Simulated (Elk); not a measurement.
# Optical spectrum of SrCl2, level by level

How far do the settings move the optical read-outs of SrCl2?

Main program and level: Elk 11.2.3 (patched build); DFT, PBE, all-electron APW+lo, Dirac cores, scalar-relativistic bands, independent-particle optical response without local fields.

## Step 1: Set-up

The structure is cubic, space group Fm-3m (No. 225). Conventional cell: a = 6.977 Å, b = 6.977 Å, c = 6.977 Å, α = 90.00°, β = 90.00°, γ = 90.00°. Sr has 8 Cl at 3.02 Å nearest. Nearest to Cl lie 4 Sr at 3.02 Å. Farther neighbours and most contacts between anions are not listed.

## Step 2: Ground state

First the ground state: is it a metal or has it a gap?

This step: DFT, PBE, all-electron APW+lo, Dirac cores, scalar-relativistic bands, ground state (Elk 11.2.3 (patched build)).

Input file elk.in:

```
tasks
  0
  120

xctype
  20

nempty
  14

lorbcnd
  .true.

rgkmax
  7.0

swidth
  0.0018375

maxscl
  100

epsengy
  1e-05

sppath
  './'

avec
  0.000000000000 6.592026126838 6.592026126838
  6.592026126838 0.000000000000 6.592026126838
  6.592026126838 6.592026126838 0.000000000000

atoms
  2
  'Sr.in'
  1
  0.000000000000 0.000000000000 0.000000000000   0.000 0.000 0.000
  'Cl.in'
  2
  0.750000000000 0.750000000000 0.750000000000   0.000 0.000 0.000
  0.250000000000 0.250000000000 0.250000000000   0.000 0.000 0.000

ngridk
  8 8 8
```

On the command line:

```bash
$ OMP_NUM_THREADS=4 elk
```

Numbers of over 12 decimals in the logs are rounded to 6 here.

The program printed:

```text
┌─────────────────────────┐
│ Elk code version 11.2.3 │
└─────────────────────────┘

All units are atomic (Hartree, Bohr, etc.)

┌─────────────────────────────────────────────────┐
│ Ground-state run starting from atomic densities │
└─────────────────────────────────────────────────┘

Lattice vectors :
   0.000000000       6.592026127       6.592026127
   6.592026127       0.000000000       6.592026127
   6.592026127       6.592026127       0.000000000

Reciprocal lattice vectors :
 -0.4765746666      0.4765746666      0.4765746666
[...]
valence                     :    24.00000000
 interstitial                :    4.667919070
 muffin-tins (core leakage)
  species : 1 (Sr)
[...]
species : 2 (Cl)
   atom 1                    :    15.70575157     (  0.1522005511E-04)
   atom 2                    :    15.70575157     (  0.1522005511E-04)
 total in muffin-tins        :    67.33208093
 total calculated charge     :    71.99999692
 total charge                :    72.00000000
 error                       :   0.3084448821E-05

┌──────────────────────────────┐
│ Self-consistent loop stopped │
└──────────────────────────────┘

Wrote STATE.OUT
[key lines of the parts left out:]
total energy                :     -4103.1228756576
```

Elapsed: 11 s, on 4 threads of Arm Neoverse V2, shared host; peak memory 0.13 GiB.

Read-outs, printed or worked out from the files:

```
total energy           : -4103 Ha
Fermi energy           : 2.074 eV
DOS at the Fermi level : 2.00e-9 states/eV/cell
gap on the k-mesh      : 5.373 eV
direct gap on the mesh : 5.564 eV
```

There is a gap, 5.37 eV on this mesh (points off the mesh can give less), so no carriers' term is needed.

## Step 3: Independent particles

The spectrum is a sum over vertical transitions between filled and empty bands at the fixed density, so many empty bands are needed.

This step: DFT, PBE, all-electron APW+lo, Dirac cores, scalar-relativistic bands, independent-particle optical response without local fields (Elk 11.2.3 (patched build)).

Changes to elk.in since step 2:

```diff
@@ -1,4 +1,6 @@
 tasks
-  0
-  120
+  121
+
+optcomp
+  1 1
 
@@ -17,9 +19,7 @@
 swidth
-  0.0018375
+  0.0055124
 
-maxscl
-  100
-
-epsengy
-  1e-05
+wplot
+  400 100 0
+  0.0 0.80849
```

On the command line:

```bash
$ OMP_NUM_THREADS=4 elk
```

The program printed:

```text
┌─────────────────────────────────┐
│ Elk code version 11.2.3 started │
└─────────────────────────────────┘

Info(readinput): the functional depends on the density's gradient
 muffin-tin radial points multiplied by    2.00000
 (not where nrmtscf is given)

┌────────────────────┐
│ Current task : 121 │
└────────────────────┘

Info(dielectric):
 dielectric tensor written to EPSILON_ij.OUT
 optical conductivity written to SIGMA_ij.OUT
 for components
  i = 1, j = 1

┌──────────────────┐
│ Elk code stopped │
└──────────────────┘
```

Wall time 1.4 s (4 threads); peak memory 0.04 GiB; 5.2 s of CPU time.

Read-outs, printed or worked out from the files:

```
electronic dielectric constant ε∞, mean over x, y and z (by symmetry where fewer were run) : 3.062
main peak of Im epsilon, first axis                                                        : 7.691 eV
centre of weight of the strongest loss peak in the window                                  : 16.99 eV
```

Values under the direct gap are tails of Lorentzian lines. Im ε, E ∥ x against photon energy; read off at these points:

```csv
photon energy (eV),"Im ε, E ∥ x"
0.0,0
1.0,0.00744
2.0,0.0164
3.0,0.0292
4.0,0.0518
5.0,0.108
6.0,0.643
7.0,2.46
7.7,7.17
8.0,6.19
9.0,3.30
9.7,3.96
10.0,3.36
11.0,1.84
12.0,1.98
13.0,1.88
14.0,1.32
15.0,1.46
16.0,1.08
17.0,0.580
18.0,0.394
19.0,0.453
20.0,0.440
21.0,1.00
```

The most distinct maxima of the Im ε, E ∥ x lie at 7.70 and 9.68 eV, the highest at 7.70 eV. 

## Step 4: RPA with local fields

Local fields let the induced charge screen the field inside the cell, which as a rule lowers ε, most along directions where the density is uneven.

This step: DFT, PBE, all-electron APW+lo, Dirac cores, scalar-relativistic bands, RPA, optical limit (Elk 11.2.3 (patched build)).

Changes to elk.in since step 3:

```diff
@@ -1,3 +1,9 @@
 tasks
-  121
+  320
+
+fxctype
+  1
+
+gmaxrf
+  2.2
```

On the command line:

```bash
$ OMP_NUM_THREADS=4 elk
```

The program printed:

```text
┌─────────────────────────────────┐
│ Elk code version 11.2.3 started │
└─────────────────────────────────┘

Info(readinput): the functional depends on the density's gradient
 muffin-tin radial points multiplied by    2.00000
 (not where nrmtscf is given)

┌────────────────────┐
│ Current task : 320 │
└────────────────────┘

Info(tddftlr):
 Dielectric tensor written to EPSILON_TDDFT_ij.OUT
 Inverse written to EPSINV_TDDFT_ij.OUT
 Macroscopic part written to EPSM_TDDFT_ij.OUT
 for components
  i = 1, j = 1

 Faraday angle parameters Δδ and Δβ written to FARADAY.OUT
 MOKE Kerr angle written to KERR_TDDFT.OUT
 Magnetic linear dichroism (MLD) spectrum written to MLD.OUT

 Note that the q-vector is zero and therefore the head of the
 tensor is a 3 × 3 matrix and the wings are 3 × ngrf matrices

┌──────────────────┐
│ Elk code stopped │
└──────────────────┘
```

Run time: 8 min. Hardware: 4 threads; peak memory 0.33 GiB.

Read-outs, printed or worked out from the files:

- electronic dielectric constant ε∞, mean over x, y and z (by symmetry where fewer were run): 2.643
- main peak of Im epsilon, first axis: 7.746 eV

The runs together. The Im ε by photon energy; read off at these points:

```csv
photon energy (eV),base run,RPA with local fields
0.0,0,-
1.0,0.00744,0.00558
2.0,0.0164,0.0122
3.0,0.0292,0.0218
4.0,0.0518,0.0386
5.0,0.108,0.0806
6.0,0.643,0.519
7.0,2.46,1.66
7.7,7.17,4.80
7.8,6.75,4.77
8.0,6.19,4.59
9.0,3.30,2.75
9.7,3.96,2.91
10.0,3.36,2.66
11.0,1.84,1.57
12.0,1.98,1.46
13.0,1.88,1.26
14.0,1.32,0.912
15.0,1.46,1.02
16.0,1.08,0.992
17.0,0.580,1.05
18.0,0.394,0.661
19.0,0.453,0.792
20.0,0.440,0.590
21.0,1.00,0.516
```

ε∞ goes from 3.06 to 2.64 and the main peak goes from 7.69 to 7.75 eV, at 38 times the base run's time with the bands' step included (this step alone took 8 min, against 1.4 s).

## Step 5: ALDA kernel

ALDA on top of RPA lets exchange and correlation respond too.

This step: DFT, PBE, all-electron APW+lo, Dirac cores, scalar-relativistic bands, linear-response TDDFT with the ALDA kernel, optical limit (Elk 11.2.3 (patched build)).

Changes to elk.in since step 4:

```diff
@@ -4,3 +4,3 @@
 fxctype
-  1
+  3
```

On the command line:

```bash
$ OMP_NUM_THREADS=4 elk
```

The program printed:

```text
┌─────────────────────────────────┐
│ Elk code version 11.2.3 started │
└─────────────────────────────────┘

Info(readinput): the functional depends on the density's gradient
 muffin-tin radial points multiplied by    2.00000
 (not where nrmtscf is given)

┌────────────────────┐
│ Current task : 320 │
└────────────────────┘

Info(tddftlr):
 Dielectric tensor written to EPSILON_TDDFT_ij.OUT
 Inverse written to EPSINV_TDDFT_ij.OUT
 Macroscopic part written to EPSM_TDDFT_ij.OUT
 for components
  i = 1, j = 1

 Faraday angle parameters Δδ and Δβ written to FARADAY.OUT
 MOKE Kerr angle written to KERR_TDDFT.OUT
 Magnetic linear dichroism (MLD) spectrum written to MLD.OUT

 Note that the q-vector is zero and therefore the head of the
 tensor is a 3 × 3 matrix and the wings are 3 × ngrf matrices

┌──────────────────┐
│ Elk code stopped │
└──────────────────┘
```

Elapsed: 8.2 min, on 4 threads; peak memory 0.34 GiB.

Numbers from this step:

| Quantity | Value |
| --- | --- |
| electronic dielectric constant ε∞, mean over x, y and z (by symmetry where fewer were run) | 2.780 |
| main peak of Im epsilon, first axis | 7.665 eV |

The runs together. The Im ε by photon energy; read off at these points:

```csv
photon energy (eV),RPA with local fields,ALDA kernel
0.50,0.00273,0.00312
1.00,0.00558,0.00638
1.50,0.00869,0.00996
2.00,0.0122,0.0141
2.50,0.0165,0.0190
3.00,0.0218,0.0252
3.50,0.0288,0.0335
4.00,0.0386,0.0453
4.50,0.0536,0.0637
5.00,0.0806,0.0975
5.50,0.156,0.195
6.00,0.519,0.689
6.50,1.08,1.42
7.00,1.66,2.29
7.50,3.62,4.98
7.65,4.58,5.86
7.76,4.85,5.54
8.00,4.59,4.91
8.50,3.91,3.79
9.00,2.75,2.78
9.50,2.70,2.88
9.74,2.94,3.06
10.00,2.66,2.73
10.50,2.12,1.93
11.00,1.57,1.51
11.50,1.47,1.48
12.00,1.46,1.52
12.50,1.35,1.44
13.00,1.26,1.39
13.50,1.34,1.35
14.00,0.912,0.904
14.50,1.03,1.07
15.00,1.02,1.10
15.50,1.04,1.16
16.00,0.992,1.15
16.50,1.24,1.29
17.00,1.05,0.974
17.50,0.766,0.726
18.00,0.661,0.605
18.50,0.682,0.700
19.00,0.792,0.752
19.50,0.676,0.686
20.00,0.590,0.588
20.50,0.584,0.582
21.00,0.516,0.551
21.50,0.493,0.552
```

Against “RPA with local fields”: ε∞ goes from 2.64 to 2.78 and the main peak goes from 7.75 to 7.66 eV, at about the same cost with the bands' step included (this step alone took 8.2 min, against 8 min).

## Step 6: Cost and result

Times include the step that made the bands; memory is that of the last step alone.

Times are for 4 threads of Arm Neoverse V2, shared host. Results by setting:

```csv
no.,run,"electronic dielectric constant ε∞, mean over x, y and z (by symmetry where fewer were run)","main peak of Im epsilon, first axis (eV)",time,memory (GiB)
1,independent particles,3.062,7.691,13 s,0.04
2,RPA with local fields,2.643,7.746,8.2 min,0.33
3,ALDA kernel,2.780,7.665,8.4 min,0.34
```

## Step 7: Outcome

| Property | Result |
| --- | --- |
| electronic dielectric constant ε∞, mean over x, y and z (by symmetry where fewer were run) (independent particles) | 3.06 |
| main peak of Im epsilon, first axis | 7.69 eV |
| centre of weight of the strongest loss peak in the window, first axis | 17.0 eV |

In words: ε∞ moves most in “RPA with local fields” (-14 %) and “ALDA kernel, local fields included” (-9 %). On the mesh the gap is 5.37 eV and the least direct gap 5.56 eV, so on this mesh the band edges lie at different points. Across the runs of step 6 the electronic dielectric constant ε∞, mean over x, y and z (by symmetry where fewer were run) runs from 2.64 (RPA with local fields) to 3.06 (independent particles), while the wall time spans a factor of 39. In the base spectrum excitons and phonon-assisted transitions are missing, and so are local fields; PBE gaps are as a rule too small, which pulls the onset down and ε∞ up. The sum runs over mesh points, so small or evenly spaced maxima can still be ripples of the mesh.

[Machine, clock and banner lines and Python warnings are left out of the logs.]

[Logs are printed without paths, hosts, clocks, repeated set-up lines and the standing remarks that a program may print on its own settings, such as how far it seeks lower states.]

[Hosts, paths, dates, database ids (printed as entryN), source tags and the programs' standing remarks are cut or masked in the printed files.]
